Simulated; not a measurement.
**The (001) face of hcp Hf (6-atom slab): surface electronic structure**

Wanted: the bands by layer, the work function or ionisation potential, and valence spectra of the (001) face of hcp Hf (6-atom slab). Spin–orbit coupling is left out of the bands unless a step names it.

Main program and level: unnamed code; DFT, PBEsol, plane-wave PAW, scalar-relativistic; PAW set soft_1.

**1. Starting point**

The structure is hexagonal, space group P6_3/mmc (No. 194). The conventional cell has a = 3.197 Å, b = 3.197 Å, c = 5.058 Å, α = 90.00°, β = 90.00°, γ = 120.00°. Hf has 12 Hf at 3.13 to 3.20 Å nearest.

**2. The crystal that the slab is cut from**

The crystal itself, as given and without relaxation, is the reference for what the surface changes.

Input file input.yaml:

```yaml
crystal:
  lattice:
    - [3.1967, 0.0, 0.0]
    - [-1.59835, 2.7684234083, 0.0]
    - [0.0, 0.0, 5.0578]
  atoms:
    - { symbol: Hf, position: [0.6666666667, 0.3333333333, 0.75] }
    - { symbol: Hf, position: [0.3333333333, 0.6666666667, 0.25] }
kpoints:
  mp_grid: { grid: [12, 12, 6] }
scf:
  occupations: { method: fermi_dirac, width: 0.05 }
  n_extra_bands: 4
hamiltonian:
  xc: pbesol
  pseudopotentials: { kind: paw, paw: { folder: soft_1 }, xc_functional: pbe }
output:
  forces: true
  stress: true
```

On the command line:

```console
> dft run input.yaml --threads 4 --pin off --max-ram 14336MiB --backend cpu --events-out ev --progress --plain --runs-dir out
```

Numbers of over 12 decimals in the logs are rounded to 6 here.

Output:

```text
scf.n_extra_bands = 4 over 26 filled bands (N_el = 52.0): the run solves 30 bands
Engine: dft, x86_64-unknown-linux-gnu
Pseudopotentials: kind: paw
Pseudopotential: Hf, paw, valence charge 26, recommended cutoff 420 eV (normal), soft_1/Hf.paw
Functional definition: PBEsol
  exchange = pbesol_x
  correlation = pbesol_c
Crystal: 2 atoms, lattice volume = 44.761 Å³
Basis set: ecut = 420 eV, 881 PW (Γ), exchange–correlation on 48×48×72 points (8 copies of the dense FFT grid, shifted against one another)
Bands: 30, of which v1, the nominal top of the filled ones, is band 26 counted from 1 (25 counted from 0)
Symmetry: 24 space group operations
Space group: P63/mmc (ITA 194), of the structure as read, at distance tolerance 3.6e-5 Å
k-points: 76 of 864
Non-local potential: Hf, projectors of the file, l = 0: 3, l = 1: 2, l = 2: 2, l = 3: 3
PAW form: soft (Blöchl's): semilocal exchange-correlation on the pseudo side does not see the compensation charge
PAW frozen core: Hf, regenerated for the run's functional, and the local potential with it (the file was generated under x = pbe(κ = 0.804, μ = 0.219515), c = pbe(β = 0.066725))
PAW one-centre angular grid: Hf, 590 points (default); XC on 64 Gauss nodes
Initial density: superposition of atomic densities (chi_scale 0.1, normalization cell)
Initial wavefunctions: pseudopotential atomic-orbital guess
Functional: x = pbesol(κ = 0.804, μ = 0.123457), c = pbesol(β = 0.046)
SCF iter   1: F=—  HF=-31197.850197 eV  |F-HF|=—  |Δ(HF+E_count)|=         —  Δρ=3.58e-2  dr2=7.06e-1  ethr=3.10e-3  ⟨swp⟩=5.0  Hψ=7883  notcnv=0
preconditioner: auto → Kerker (q_TF=auto, 2.797 Å⁻¹)  [metal: Δε(μ)=0.004 eV  Ē_g=15.779 eV  σ=0.050 eV  W_gap=0.02  n_scr=22 (ndim 8)  ℏωp=38.5 eV  f_vac=0.000  D(μ)=1.51/eV (n_scr^D=8)]
SCF iter   2: F=—  HF=-31197.697860 eV  |F-HF|=—  |Δ(HF+E_count)|=   1.52e-1  Δρ=2.27e-2  dr2=2.80e-1  ethr=1.36e-3  ⟨swp⟩=3.0  Hψ=4677  notcnv=0
SCF iter   3: F=—  HF=-31197.638861 eV  |F-HF|=—  |Δ(HF+E_count)|=   5.90e-2  Δρ=9.15e-3  dr2=4.50e-2  ethr=5.38e-4  ⟨swp⟩=2.0  Hψ=3995  notcnv=0
SCF iter   4: F=—  HF=-31197.590289 eV  |F-HF|=—  |Δ(HF+E_count)|=   4.86e-2  Δρ=3.03e-3  dr2=2.05e-3  ethr=8.66e-5  ⟨swp⟩=2.1  Hψ=4649  notcnv=0
SCF iter   5: F=—  HF=-31197.591510 eV  |F-HF|=—  |Δ(HF+E_count)|=   1.22e-3  Δρ=7.10e-4  dr2=2.31e-4  ethr=3.94e-6  ⟨swp⟩=2.3  Hψ=3696  notcnv=0
SCF iter   6: F=—  HF=-31197.591709 eV  |F-HF|=—  |Δ(HF+E_count)|=   1.99e-4  Δρ=1.47e-4  dr2=7.97e-6  ethr=4.45e-7  ⟨swp⟩=2.1  Hψ=4286  notcnv=0
SCF iter   7: F=—  HF=-31197.591718 eV  |F-HF|=—  |Δ(HF+E_count)|=   8.83e-6  Δρ=3.42e-5  dr2=5.49e-7  ethr=1.53e-8  ⟨swp⟩=2.6  Hψ=4457  notcnv=0
SCF iter   8: F=-31197.591718 eV  HF=-31197.591718 eV  |F-HF|=1.18e-8  |Δ(HF+E_count)|=   1.13e-8  Δρ=6.82e-6  dr2=2.28e-8  ethr=1.00e-12  ⟨swp⟩=7.3  Hψ=18792  notcnv=0
SCF 1 converged in 8 iterations: F = -31197.591718 eV  dr2 = 2.28e-8
  Residual-converged pass: ⟨swp⟩=1.2  Hψ=2663  notcnv=0  max |occ|·‖R‖ = 6.1e-6 eV (tolerance 6.7e-6 eV)  dr2=2.28e-8  dr2_onsite=1.39e-8  max |Δocc| = 2.2e-13
  greatest PAW one-centre occupation: 0.998 electrons in one spin orbital (limit 2), on the Hf atom at site 1 (counted from 0), in its partial waves of l = 0
SCF converged after 8 iterations
Free energy (F): -31197.591718 eV
Harris-Foulkes:  -31197.591718 eV  (|F-HF|=1.18e-8)
Internal energy: -31197.577788 eV  (E = F + TS)
E sigma→0 (E₀):  -31197.584753 eV
Entropy (-TS):   -0.013930 eV (-6.965 meV/atom)
Fermi energy:    18.002335 eV
--- Per-component energies (eV) ---
  E_band       = -26.021388
  E_kinetic    = 817.939448
  E_local      = -12642.797087  (includes V_loc(G=0)·N_el)
  E_nonlocal   = 129.284382
  E_hartree    = 6149.675203
  E_xc         = -528.811787
  E_vxc        = -508.621514  (∫ρ·V_xc dr)
  E_paw        = -15150.650023  (= ΣΔE_a)
  E_vpaw       = -121.167287  (= ΣTr[D̂ρ^β])
  E_aug_tail   = 0.000191  (compensation charges beyond the density's cutoff)
  E_ewald      = -9974.720229
  E_core_change = 2.502112  (= ΣΔE_core)
  E_smearing   = -0.013930  (= −TS)
  E_closure    = 0.000000  (closes the sum)
  Σ components = -31197.591718   (vs F -31197.591718, Δ=0.00e0)
--- Forces (eV/Å), atoms counted from 1 ---
  atom   1  Hf     0.00000000     0.00000000     0.00000000
  atom   2  Hf    -0.00000000    -0.00000000    -0.00000000
  max |Σ_I F_I| component: 3.70e-17 eV/Å
--- Stress (GPa, compression-positive) ---
       -3.743205       0.000000      -0.000000
       -0.000000      -3.743205      -0.000000
       -0.000000      -0.000000      -3.660245
  P = ⅓ Tr σ = -3.7156 GPa (-37.156 kbar)
```

Run time: 2.2 s. Hardware: 4 threads of Intel Xeon at 2.70GHz, shared host; peak memory 0.42 GiB.

The column dr2 measures how far the density is from self-consistency, as an energy; F and HF (Harris–Foulkes) agree once it is small.

Numbers from this step:

| Item | Value |
| --- | --- |
| free energy | -31197.5917 eV |
| energy at zero smearing | -31197.5848 eV |
| smearing term TS | 0.01393 eV |
| Fermi energy | 18.00 eV |
| symmetry operations | 24 |
| pressure | -3.716 GPa |

At this lattice the functional leaves a pressure of -3.7 GPa, which narrows the bands against the functional's own equilibrium.

The run ends at a pressure of -3.72 GPa.

**3. Relaxing the atoms**

System of this step: Hf. The cell holds 6 atoms: 6 Hf. Its edges and angles: a = 3.197 Å, b = 3.197 Å, c = 26.645 Å, α = 90.0°, β = 90.0°, γ = 120.0°. It derives from Hf. How the cell was made: stoichiometric; both faces alike. Regions: L1, 1 atom (1 Hf); L2, 1 atom (1 Hf); L3, 1 atom (1 Hf); mid, 1 atom (1 Hf); rest, 2 atoms (2 Hf). Vacuum lies along c.

Levels and vacuum steps follow bond lengths, so the atoms are relaxed first. 2 atoms are held to stand for the bulk.

Input file input.yaml:

```yaml
crystal:
  lattice:
    - [3.1967, 0.0, 0.0]
    - [-1.59835, 2.7684234083, 0.0]
    - [0.0, 0.0, 26.6445]
  atoms:
    - { symbol: Hf, position: [0.333333333, 0.666666667, 0.737281615] }
    - { symbol: Hf, position: [0.666666667, 0.333333333, 0.642368969] }
    - { symbol: Hf, position: [0.333333333, 0.666666667, 0.547456323] }
    - { symbol: Hf, position: [0.666666667, 0.333333333, 0.452543677] }
    - { symbol: Hf, position: [0.333333333, 0.666666667, 0.357631031] }
    - { symbol: Hf, position: [0.666666667, 0.333333333, 0.262718385] }
kpoints:
  mp_grid: { grid: [12, 12, 1] }
scf:
  occupations: { method: fermi_dirac, width: 0.05 }
  n_extra_bands: 8
hamiltonian:
  xc: pbesol
  pseudopotentials: { kind: paw, paw: { folder: soft_1 }, xc_functional: pbe }
output:
  forces: true
  write_potential: true
  volumetric_format: []
relax:
  f_tol: 0.03
  max_steps: 45
  constraints: [{ sites: [2, 3] }]
```

Output:

```text
[...]
Crystal: 6 atoms, lattice volume = 235.799 Å³
Basis set: ecut = 420 eV, 4661 PW (Γ), exchange–correlation on 48×48×360 points (8 copies of the dense FFT grid, shifted against one another)
Bands: 86, of which v1, the nominal top of the filled ones, is band 78 counted from 1 (77 counted from 0)
Symmetry: 12 space group operations
[...]
k-points: 19 of 144
[...]
SCF iter   1: F=—  HF=-93593.396943 eV  |F-HF|=—  |Δ(HF+E_count)|=         —  Δρ=3.60e-2  dr2=7.21e1  ethr=3.10e-3  ⟨swp⟩=5.8  Hψ=5229  notcnv=0
[...]
SCF iter   9: F=-93590.524754 eV  HF=-93590.524766 eV  |F-HF|=1.14e-5  |Δ(HF+E_count)|=   3.49e-7  Δρ=2.50e-5  dr2=1.38e-5  ethr=1.00e-12  ⟨swp⟩=14.6  Hψ=27634  notcnv=2
WARN: eigensolver did not converge (k=0): 2 band(s) unlocked after 100 sweeps at occupation × residual norm < 1.00e-8 eV (lowest unlocked band 70, counted from 0, weighed at 2.000 electrons; max residual 1.71e-4 eV among the unlocked bands, 1.71e-4 eV over every band, not weighted by occupation; other slots of this pass that fall short are told together in one closing line; warning suppressed for the rest of this close's residual-converged pass)
SCF 1 converged in 9 iterations: F = -93590.524754 eV  dr2 = 1.38e-5
[...]
relax step   1: F+E_penalty+E_count = -93590.52475425 eV  Δ(F+E_penalty+E_count) = +0.000e0 eV  max|allowed force component| = 8.368e-1 eV/Å  Δτ_max = 0.0000 Å  (9 SCF iters, dr2 threshold 2.25e-5 eV, accepted)
[...]
iter 1 solved again at ethr=1.13e-3 eV; its pass at ethr=3.10e-3 eV (dr2=1.76e0 eV) is discarded
[...]
SCF iter   7: F=-93590.672246 eV  HF=-93590.672250 eV  |F-HF|=4.20e-6  |Δ(HF+E_count)|=   1.45e-5  Δρ=4.26e-5  dr2=1.19e-5  ethr=2.81e-8  ⟨swp⟩=21.1  Hψ=28254  notcnv=0
SCF 2 converged in 7 iterations: F = -93590.672246 eV  dr2 = 1.19e-5
[...]
relax step   2: F+E_penalty+E_count = -93590.67224576 eV  Δ(F+E_penalty+E_count) = -1.475e-1 eV  max|allowed force component| = 6.288e-1 eV/Å  Δτ_max = 0.1946 Å  (7 SCF iters, dr2 threshold 4.38e-5 eV, accepted)
SCF iter   1: F=—  HF=-93590.757948 eV  |F-HF|=—  |Δ(HF+E_count)|=         —  Δρ=4.97e-3  dr2=1.14e0  ethr=1.67e-3  ⟨swp⟩=4.0  Hψ=2797  notcnv=0
[...]
SCF iter   6: F=-93590.712730 eV  HF=-93590.712736 eV  |F-HF|=6.50e-6  |Δ(HF+E_count)|=   2.71e-5  Δρ=4.00e-5  dr2=1.56e-5  ethr=1.58e-8  ⟨swp⟩=22.1  Hψ=31129  notcnv=0
SCF 3 converged in 6 iterations: F = -93590.712730 eV  dr2 = 1.56e-5
relax step   3: F+E_penalty+E_count = -93590.71272975 eV  Δ(F+E_penalty+E_count) = -4.048e-2 eV  max|allowed force component| = 1.295e-1 eV/Å  Δτ_max = 0.0784 Å  (6 SCF iters, dr2 threshold 2.47e-5 eV, accepted)
[...]
relax step   4: F+E_penalty+E_count = -93590.71492206 eV  Δ(F+E_penalty+E_count) = -2.192e-3 eV  max|allowed force component| = 9.213e-3 eV/Å  Δτ_max = 0.0128 Å  (6 SCF iters, dr2 threshold 1.05e-6 eV, accepted)
[...]
SCF iter   2: F=-93590.714922 eV  HF=-93590.714922 eV  |F-HF|=1.15e-7  |Δ(HF+E_count)|=   5.48e-6  Δρ=4.63e-6  dr2=6.08e-8  ethr=6.41e-11  ⟨swp⟩=16.6  Hψ=21387  notcnv=0
SCF 5 converged in 2 iterations: F = -93590.714922 eV  dr2 = 6.08e-8
relax step   5: F+E_penalty+E_count = -93590.71492219 eV  Δ(F+E_penalty+E_count) = -1.332e-7 eV  max|allowed force component| = 9.381e-3 eV/Å  Δτ_max = 0.0000 Å  (2 SCF iters, accepted)
NSCF: frozen V_eff on 19 k-points
the band table was solved once a step of the walk had ended and its energy, with any forces and stress, was formed, with the checks that follow a solve (7721 applications of the Hamiltonian). They found nothing against the state; the energy, forces and stress were not computed again (output.eigenvalues in the input reference)
WARN: The output density's exchange-correlation potential varies sharply where the density is thin. Do not read a vacuum level from v_tot or v_xc, or from such a field of the output density. On a cell that repeats whose density bears no net charge and no dipole along the vacuum's axis use v_es (v_loc + v_h of the components); under efield.dipole_correction with no amplitude use v_es + v_field, which holds any externa [...]
SCF converged after 2 iterations
Free energy (F): -93590.714922 eV
[...]
Internal energy: -93590.659130 eV  (E = F + TS)
E sigma→0 (E₀):  -93590.687026 eV
Entropy (-TS):   -0.055792 eV (-9.299 meV/atom)
Fermi energy:    8.411933 eV
[...]
--- Forces (eV/Å), atoms counted from 1 ---
  atom   1  Hf     0.00000000    -0.00000000     0.00938112
  atom   2  Hf     0.00000000     0.00000000    -0.00786551
  atom   3  Hf     0.00000000    -0.00000000    -0.31092089
  atom   4  Hf     0.00000000     0.00000000     0.31092089
  atom   5  Hf     0.00000000    -0.00000000     0.00786551
  atom   6  Hf     0.00000000     0.00000000    -0.00938112
  max |Σ_I F_I| component: 3.47e-18 eV/Å
--- Band table (eV; the first three rows and the last of 19) ---
  k-point 0: bands = [... 74 lower, 8.8595, 8.8644, 9.3273, 9.3662, 9.3662, 9.3693, 9.3693, 9.4928, ... 4 higher]
  k-point 1: bands = [... 74 lower, 8.6227, 8.7443, 8.9307, 9.1526, 9.1703, 9.4515, 9.5019, 9.5392, ... 4 higher]
  k-point 2: bands = [... 74 lower, 8.1126, 8.2530, 8.5257, 8.6399, 8.6935, 9.1436, 9.4076, 9.6420, ... 4 higher]
  k-point 18: bands = [... 74 lower, 7.0404, 7.2730, 7.2730, 8.3579, 8.3579, 8.5761, 8.5761, 8.6135, ... 4 higher]
--- Relaxed structure (5 steps of the walk, 5 accepted, 0 SCFs on fresh bases) ---
  F+E_penalty+E_count = -93590.71492219 eV   max|allowed force component| = 9.381e-3 eV/Å
  atoms:
    - { symbol: Hf, position: [0.333333, 0.666667, 0.730152] }
    - { symbol: Hf, position: [0.666667, 0.333333, 0.642769] }
    - { symbol: Hf, position: [0.333333, 0.666667, 0.547456323] }
    - { symbol: Hf, position: [0.666667, 0.333333, 0.452543677] }
    - { symbol: Hf, position: [0.333333, 0.666667, 0.357231] }
    - { symbol: Hf, position: [0.666667, 0.333333, 0.269848] }
```

Elapsed: 34 s, on 4 threads; peak memory 0.95 GiB; 2.1 min of CPU time.

Relaxation path:

```
step  energy less that of the first step (eV)  largest force component (eV/Å)
   1                                   0.0000                          0.8368
   2                                  -0.1475                          0.6288
   3                                  -0.1880                          0.1295
   4                                  -0.1902                          0.0092
   5                                  -0.1902                          0.0094
```

The run keeps the 12 symmetry operations that it works with, so distortions that break them were not tested.

The atoms that moved most (Å):

```
atom     dx     dy      dz  length
 Hf6  0.000  0.000   0.190   0.190
 Hf1  0.000  0.000  -0.190   0.190
 Hf5  0.000  0.000  -0.011   0.011
 Hf2  0.000  0.000   0.011   0.011
```

Final coordinates:

```xyz
6
Lattice="3.1967 0.0000 0.0000 -1.5984 2.7684 0.0000 0.0000 0.0000 26.6445" Properties=species:S:1:pos:R:3
Hf    0.0000    1.8456   19.4545
Hf    1.5984    0.9228   17.1263
Hf    0.0000    1.8456   14.5867
Hf    1.5984    0.9228   12.0578
Hf    0.0000    1.8456    9.5182
Hf    1.5984    0.9228    7.1900
```

This step gave:

| Property | Result |
| --- | --- |
| free energy | -93590.7149 eV |
| energy at zero smearing | -93590.6870 eV |
| smearing term TS | 0.05579 eV |
| Fermi energy | 8.412 eV |
| symmetry operations | 12 |
| work function, upper face | 4.413 eV |
| work function, lower face | 4.413 eV |

The relaxation ends 32 meV an atom lower, with a largest force component of 0.0094 eV/Å on the free atoms.

**4. Bands by layer**

The main run: bands along the zone's path, each state's share in the top and middle regions, the DOS and the planar potential.

Input file input.yaml:

```yaml
crystal:
  lattice:
    - [3.1967, 0.0, 0.0]
    - [-1.59835, 2.7684234083, 0.0]
    - [0.0, 0.0, 26.6445]
  atoms:
    - { symbol: Hf, position: [0.3333333333, 0.6666666667, 0.7301522908] }
    - { symbol: Hf, position: [0.6666666667, 0.3333333333, 0.6427690942] }
    - { symbol: Hf, position: [0.3333333333, 0.6666666667, 0.547456323] }
    - { symbol: Hf, position: [0.6666666667, 0.3333333333, 0.452543677] }
    - { symbol: Hf, position: [0.3333333333, 0.6666666667, 0.3572309058] }
    - { symbol: Hf, position: [0.6666666667, 0.3333333333, 0.2698477092] }
kpoints:
  mp_grid: { grid: [12, 12, 1] }
scf:
  occupations: { method: fermi_dirac, width: 0.05 }
  n_extra_bands: 9
hamiltonian:
  xc: pbesol
  pseudopotentials: { kind: paw, paw: { folder: soft_1 }, xc_functional: pbe }
output:
  forces: true
  write_potential: true
  volumetric_format: []
  dos:
    projected: true
    de: 0.05
    e_range: [-30, 12]
    method: { smearing: { sigma: 0.15, scheme: gaussian } }
  eigenstates:
    kpoints:
      - [0.33333333, 0.33333333, 0.0]
      - [0.31666667, 0.31666667, 0.0]
      - [0.3, 0.3, 0.0]
      - [0.28333333, 0.28333333, 0.0]
      - [0.26666667, 0.26666667, 0.0]
      - [0.25, 0.25, 0.0]
      # [... 40 more points ...]
      - [0.36666667, 0.26666667, 0.0]
      - [0.35, 0.3, 0.0]
    e_range: [-8.0, 4.0]
    unfold:
      supercell_matrix: [[1, 0, 0], [0, 1, 0], [0, 0, 1]]
      layers:
        axis: 3
        edges: [0.119723, 0.404887, 0.404987, 0.595013, 0.595113, 0.880276]
```

Output:

```text
[...]
Crystal: 6 atoms, lattice volume = 235.799 Å³
Basis set: ecut = 420 eV, 4661 PW (Γ), exchange–correlation on 48×48×360 points (8 copies of the dense FFT grid, shifted against one another)
Bands: 87, of which v1, the nominal top of the filled ones, is band 78 counted from 1 (77 counted from 0)
Symmetry: 12 space group operations
[...]
k-points: 19 of 144
[...]
SCF iter   1: F=—  HF=-93593.682769 eV  |F-HF|=—  |Δ(HF+E_count)|=         —  Δρ=3.60e-2  dr2=5.20e1  ethr=3.10e-3  ⟨swp⟩=6.5  Hψ=5474  notcnv=0
[...]
SCF iter  11: F=-93590.714922 eV  HF=-93590.714922 eV  |F-HF|=7.09e-9  |Δ(HF+E_count)|=   1.41e-7  Δρ=3.86e-6  dr2=4.13e-8  ethr=1.00e-12  ⟨swp⟩=8.5  Hψ=31762  notcnv=0
[...]
SCF 1 converged in 11 iterations: F = -93590.714922 eV  dr2 = 4.13e-8
[...]
WARN: The input density's exchange-correlation potential varies sharply where the density is thin. Do not read a vacuum level from v_tot or v_xc, or from such a field of the output density. On a cell that repeats whose density bears no net charge and no dipole along the vacuum's axis use v_es (v_loc + v_h of the components); under efield.dipole_correction with no amplitude use v_es + v_field, which holds any external [...]
SCF converged after 11 iterations
Free energy (F): -93590.714922 eV
[...]
Internal energy: -93590.659130 eV  (E = F + TS)
E sigma→0 (E₀):  -93590.687026 eV
Entropy (-TS):   -0.055793 eV (-9.299 meV/atom)
Fermi energy:    8.411742 eV
[...]
--- Forces (eV/Å), atoms counted from 1 ---
  atom   1  Hf    -0.00000000    -0.00000000     0.00930320
  atom   2  Hf     0.00000000     0.00000000    -0.00774227
  atom   3  Hf     0.00000000    -0.00000000    -0.31108307
  atom   4  Hf     0.00000000     0.00000000     0.31108307
  atom   5  Hf     0.00000000    -0.00000000     0.00774227
  atom   6  Hf    -0.00000000     0.00000000    -0.00930320
  max |Σ_I F_I| component: 3.70e-17 eV/Å
--- Band table (eV; the first three rows and the last of 19) ---
  k-point 0: bands = [... 74 lower, 8.8593, 8.8642, 9.3271, 9.3660, 9.3660, 9.3691, 9.3691, 9.4926, ... 5 higher]
  k-point 1: bands = [... 74 lower, 8.6225, 8.7441, 8.9305, 9.1524, 9.1701, 9.4513, 9.5017, 9.5390, ... 5 higher]
  k-point 2: bands = [... 74 lower, 8.1124, 8.2528, 8.5255, 8.6397, 8.6933, 9.1434, 9.4074, 9.6418, ... 5 higher]
  k-point 18: bands = [... 74 lower, 7.0402, 7.2728, 7.2728, 8.3577, 8.3577, 8.5759, 8.5759, 8.6133, ... 5 higher]
```

The job ended after 25 s (4 threads; peak memory 1.1 GiB).

Numbers from this step:

```yaml
zero_of_energy: Fermi level
share_of_occupied_states_in_no_projected_shell: 0.0038 of the occupied states in the window
dos_at_the_fermi_level: 6.681 states/eV/cell
work_function_upper_face: 4.414 eV
work_function_lower_face: 4.414 eV
```

A(k,E), total over k along the path and E. Zero: Fermi level.

Values in eV⁻¹, 12 rows by 16 columns, each cell a mean:
```
 1.2  2.9  4.0  4.3  4.9  7.9 11.3 10.2  5.3  4.5  5.8  6.0  4.6  4.7  3.3  1.3
 8.3  5.0  3.6  2.3  4.0  4.8  3.9  4.0  5.2  3.2  2.8  2.5  2.7  3.4  5.9  8.1
 1.3  3.8  3.8  5.0  4.8  2.6  1.6  2.0  3.6  4.9  2.9  1.5  1.1  1.4  3.3  1.4
 6.7  6.4  6.5  4.0  0.9  0.1  0.1  0.1  0.3  1.9  3.9  3.8  4.0  4.1  4.1  6.9
 6.9  3.8  1.9  2.0  0.4  0.1  0.0  0.1  0.1  0.9  1.7  1.6  1.6  2.1  4.6  6.8
 0.2  2.5  1.9  1.3  1.8  0.3  0.1  0.1  1.2  2.0  2.1  3.4  4.4  4.9  3.2  0.3
 0.1  0.2  2.3  1.1  1.3  2.1  1.5  1.9  1.8  1.3  1.5  3.2  3.4  2.2  0.2  0.1
 0.0  0.0  0.7  1.7  1.0  1.4  1.5  1.4  1.1  1.2  1.9  0.5  0.1  0.1  0.0  0.0
 0.0  0.0  0.1  1.4  1.3  0.9  1.1  0.7  1.2  1.6  0.7  0.0  0.0  0.0  0.0  0.0
 0.0  0.0  0.0  0.2  1.7  1.1  1.2  1.1  1.4  1.1  0.0  0.0  0.0  0.0  0.0  0.0
 0.0  0.0  0.0  0.0  0.5  1.8  1.3  1.7  1.1  0.1  0.0  0.0  0.0  0.0  0.0  0.0
 0.0  0.0  0.0  0.0  0.0  0.3  1.2  0.8  0.1  0.0  0.0  0.0  0.0  0.0  0.0  0.0
```
Columns: k along the path (Å⁻¹) from 0 to 3.10; rows upwards: E (eV) from -7.7 to 1.29.

[end of part 1 of 3]

[Logs are printed without paths, hosts, clocks, repeated set-up lines and the standing remarks that a program may print on its own settings, such as how far it seeks lower states.]

[Hosts, paths, dates, database ids (printed as entryN), source tags and the programs' standing remarks are cut or masked in the printed files.]

[Maps of the electrostatic potential energy from the program leave out the sawtooth potential of an applied field or a dipole correction, so their vacuum need not be flat; work functions include it.]
